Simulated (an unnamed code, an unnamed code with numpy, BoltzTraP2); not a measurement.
# Strain and the band edges of SiC (Moissanite 3C), part 2 of 2

What does a small strain do to the gap and valleys of SiC (Moissanite 3C)? The cell was relaxed beforehand at this level; its volume lies 2.0 % under that of the starting entry.

unnamed code; DFT LDA, scalar-relativistic, plane waves, PAW.

So far. Step 6 (Strained cell: along z, +0.5 %): At this level the gap is 1.28 eV on the k-mesh of the self-consistent run, which can miss the band edges. Step 7 (Strained cell: along z, -0.5 %): The run ends at a pressure of 1.17 GPa.

## Step 9: Strained cell: shear along [111], -0.5 %

The opposite sign, so that central differences cancel the even orders.

The cell differs from the one that the last finished run ended in (a 3.076 → 3.046 Å, b 3.076 → 3.046 Å, c 3.076 → 3.046 Å, α 59.3 → 60.7°, β 59.3 → 60.7°, γ 59.3 → 60.7°).

Input file input.yaml:

```yaml
crystal:
  lattice:
    - [-0.0216448411, 2.1536616898, 2.1536616898]
    - [2.1536616898, -0.0216448411, 2.1536616898]
    - [2.1536616898, 2.1536616898, -0.0216448411]
  atoms:
    - { symbol: Si, position: [0.0, 0.0, 0.0] }
    - { symbol: C, position: [0.75, 0.75, 0.75] }
kpoints:
  mp_grid: { grid: [8, 8, 8] }
hamiltonian:
  xc: lda
scf:
  occupations: { method: gaussian, width: 0.01 }
  n_extra_bands: 8
output:
  forces: true
  stress: true
  eigenvalues: true
  eigenstates:
    kpoints: [[0.0, 0.5, 0.5], [0.5, 0.0, 0.5], [0.5, 0.5, 0.0], [0.0, 0.0, 0.0]]
  write_potential: true
  volumetric_format: npy
relax:
  adjacent_minimum: "off"
  f_tol: 0.002
  max_steps: 30
```

Launch:

```bash
$ dft run input.yaml --threads 2 --pin off --max-ram 5120MiB --backend cpu --events-out ev --progress --plain --runs-dir out
```

Numbers of over 12 decimals in the logs are rounded to 6 here.

Log:

```text
[...]
Crystal: 2 atoms, lattice volume = 20.280 Å³
Basis set: ecut = 420 eV, 399 PW (Γ)
Bands: 12, of which v1, the nominal top of the filled ones, is band 4 counted from 1 (3 counted from 0)
Symmetry: 6 space group operations
[...]
k-points: 65 of 512 (time reversal used)
[...]
k-point 64: bands = [-2.1739, 0.8867, 8.3400, 8.3400, 14.8489, 16.5800, 16.5800, 19.4513, ... 4 higher]
--- Relaxed structure (4 steps of the walk, 4 accepted, 0 SCFs on fresh bases) ---
  F+E_penalty+E_count = -852.19470115 eV   max|allowed force component| = 7.705e-4 eV/Å
  atoms:
    - { symbol: Si, position: [0.000527316, 0.000527316, 0.000527316] }
    - { symbol: C, position: [0.749473, 0.749473, 0.749473] }
[key lines of the parts left out:]
SCF converged after 3 iterations
Free energy (F): -852.194701 eV
Fermi energy:    10.196629 eV
P = ⅓ Tr σ = 0.0509 GPa (0.509 kbar)
```

The job ended after 3 s (2 threads of Arm Neoverse V2, shared host; peak memory 0.28 GiB).

From the run's Fermi level; bands 1 to 4 are filled. Levels at the listed points:

| k1 | k2 | k3 | band 2 (eV) | band 3 (eV) | band 4 (eV) | band 5 (eV) | band 6 (eV) | band 7 (eV) |
| --- | --- | --- | --- | --- | --- | --- | --- | --- |
| 0 | 0.5 | 0.5 | -8.579 | -4.019 | -3.836 | 0.5964 | 3.572 | 13.31 |
| 0.5 | 0 | 0.5 | -8.579 | -4.019 | -3.836 | 0.5964 | 3.572 | 13.31 |
| 0.5 | 0.5 | 0 | -8.579 | -4.019 | -3.836 | 0.5964 | 3.572 | 13.31 |
| 0 | 0 | 0 | -0.7466 | -0.7466 | -0.5963 | 5.738 | 6.534 | 6.534 |

The relaxation ends 0.3 meV an atom lower, with a largest force component of 7.7e-4 eV/Å.

## Step 10: Deformation potentials

Levels of different cells share no zero. Differences between bands need none; single edges are taken against the potential at the nuclei.

This step: DFT LDA, scalar-relativistic, plane waves, PAW (unnamed code with numpy post-processing).

Numbers from this step:

```
bulk modulus                            : 230.1 GPa
conduction volume potential             : 4.355 eV, from the electrostatic potential at the nuclei
valence volume potential                : 3.487 eV, from the electrostatic potential at the nuclei
C11                                     : 403.7 GPa
C12                                     : 143 GPa
C44                                     : 252.2 GPa
shear deformation potential b           : -2.281 eV (Bir-Pikus, valence band at Γ)
shear deformation potential d           : -5.856 eV (Bir-Pikus, valence band at Γ)
Ξu of the X valleys                     : 9.334 eV, Herring-Vogt Xi_u of that conduction valley
effective acoustic potentials           : 7.44, 8.2 eV, electrons and holes, as the scattering model takes them: the volume part, with a shear part where a uniaxial potential or b and d were obtained; below cubic symmetry the r.m.s. over the strain directions that were run, each counted once
volume deformation potential of the gap : 0.868 eV, dE_gap/dlnV
pressure coefficient of the gap         : -3.8 meV/GPa
```

Central differences at +-0.005; hydro per unit volume strain; trig: xy = yz = xz; mean over a degenerate set; potential at the nuclei: smooth potential under a Gaussian of 0.2 Å, mean over atoms; neither reference gives absolute potentials. Deformation, by row:

| strain | band | point | kx (Å⁻¹) | ky (Å⁻¹) | kz (Å⁻¹) | dE/d(strain), from the electrostatic potential at the nuclei (eV) | the same from the deepest semicore band (eV) | lowest branch less the mean (eV) | highest branch less the mean (eV) |
| --- | --- | --- | --- | --- | --- | --- | --- | --- | --- |
| hydro | conduction | X | -1.451 | 0 | 0 | 4.355 | - | - | - |
| hydro | valence | Γ | 0 | 0 | 0 | 3.487 | - | 0 | 0 |
| zz | conduction | X | -1.451 | 0 | 0 | 1.244 | - | - | - |
| zz | conduction | X | 0 | 0 | -1.451 | 10.58 | - | - | - |
| zz | valence | Γ | 0 | 0 | 0 | 3.486 | - | -4.561 | 2.281 |
| trig | conduction | X | -1.451 | 0 | 0 | 0.017 | - | - | - |
| trig | valence | Γ | 0 | 0 | 0 | -0.001 | - | -20.29 | 10.14 |

One per cent more volume, by uniform scaling, moves the gap of 1.30 eV by +9 meV.

## Step 11: What came out

| Item | Value |
| --- | --- |
| bulk modulus | 230.1 GPa |
| conduction volume potential | 4.355 eV, from the electrostatic potential at the nuclei |
| valence volume potential | 3.487 eV, from the electrostatic potential at the nuclei |
| C11 | 403.7 GPa |
| C12 | 143 GPa |
| C44 | 252.2 GPa |
| shear deformation potential b | -2.281 eV (Bir-Pikus, valence band at Γ) |
| shear deformation potential d | -5.856 eV (Bir-Pikus, valence band at Γ) |
| Ξu of the X valleys | 9.334 eV, Herring-Vogt Xi_u of that conduction valley |
| effective acoustic potentials | 7.44, 8.2 eV, electrons and holes, as the scattering model takes them: the volume part, with a shear part where a uniaxial potential or b and d were obtained; below cubic symmetry the r.m.s. over the strain directions that were run, each counted once |
| volume deformation potential of the gap | 0.868 eV, dE_gap/dlnV |
| pressure coefficient of the gap | -3.8 meV/GPa |

**Reading.** The gap changes by 0.87 eV per unit of uniform volume strain, and by -4 meV per GPa of hydrostatic pressure. Uniform shrinking of the cell narrows the gap. A stretch along a cube axis splits the equivalent conduction valleys, which repopulates them and changes the conductivity mass. Differences between bands need no reference. Shifts of a single edge depend on the reference, and the one used here is not absolute. Without spin–orbit coupling the valence top is threefold; the coupling would split off one band and change the heavy-hole masses.

[Launcher and loader lines and one remark on files are left out of these logs.]

[Logs are printed without paths, hosts, clocks, repeated set-up lines and the standing remarks that a program may print on its own settings, such as how far it seeks lower states.]

[Hosts, paths, dates, database ids (printed as entryN), source tags and the programs' standing remarks are cut or masked in the printed files.]
